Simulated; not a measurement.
Entries from a set of simulations; values are calculated unless marked as measured.

```xyz
5
Lattice="2.153 1.243 9.998 -2.153 1.243 9.998 0.000 -2.486 9.998" Properties=species:S:1:pos:R:3 pbc="T T T" subject="Bi2Te2Se (R-3m): band gap by G0W0 on HSE06" method="G0W0 on HSE06, plane waves, PAW (and 1 further level or step)" program="unnamed code" settings_of_one_run="cutoff 420 eV, 4×4×4 k-mesh, default PAW, empty bands 443, screening cutoff 114 eV, screening contour deformation, QP bands (v2, c2)" cost="2 runs, 3.2 min in all on 1 × NVIDIA H100 80GB HBM3 (shared by 6 runs) with 3 threads of AMD EPYC 7R13 (Zen 3), shared host (the runs of this entry)" notes="In doubt: masses and optical values from hybrid runs of this build are listed as unsure (in some of the runs), which bears on the screening that GW takes from such a start. Geometry: measured lattice cell, ions relaxed with r2SCAN; the structure entry is the Materials Project’s. Limits: no spin-orbit coupling. Two runs of this series at another level, not shown as steps, test spin-orbit coupling. r2SCAN+SOC against r2SCAN: 0.341 − 0.350 = −0.009 eV. Mesh, set of files and cutoff are the same, but the valence top and conduction bottom lie at other k points, so this need not be the shift of one pair of states. The spin-orbit run sees mesh and listed points alone, so its gap is an upper bound: the coupling can move an edge off these points, and the change over the zone, its sign included where it is small, is not known. The differences hold parts that these runs do not separate: finite bands, cutoffs and mesh, points of the zone that were not corrected, the start of G0W0, spin-orbit coupling missing from it, static nuclei, no electron-hole attraction, and what each experiment reads as the gap. How much each gives is not known from the steps shown." hse06_gap_over_mesh_and_listed_points="0.471 eV, direct, at k = Γ" g0w0_hse06_gap_over_6_of_13_irreducible_mesh_points="0.476 eV, direct, at k = Γ" gw_settings="4×4×4 mesh, 443 empty bands, screening to 114 eV" known_limits="finite bands, screening cutoff and k mesh; no spin-orbit coupling in G0W0"
Bi    0.000    0.000   18.172
Bi    0.000    0.000   11.823
Te    0.000    0.000    6.431
Te    0.000    0.000   23.564
Se    0.000    0.000    0.000
```

[Paths, hosts, dates, memory and timing lines, banners, echoed tables and standing remarks are left out of the program output.]

[Logs are printed without paths, hosts, clocks, repeated set-up lines and the standing remarks that a program may print on its own settings, such as how far it seeks lower states.]

[Runs of the session that timed out or met a known fault of the program may be left out.]

[Cells called generated may have been cut or substituted from an entry of the Crystallography Open Database or the Materials Project.]

[Hosts, paths, dates, database ids (printed as entryN), source tags and the programs' standing remarks are cut or masked in the printed files.]
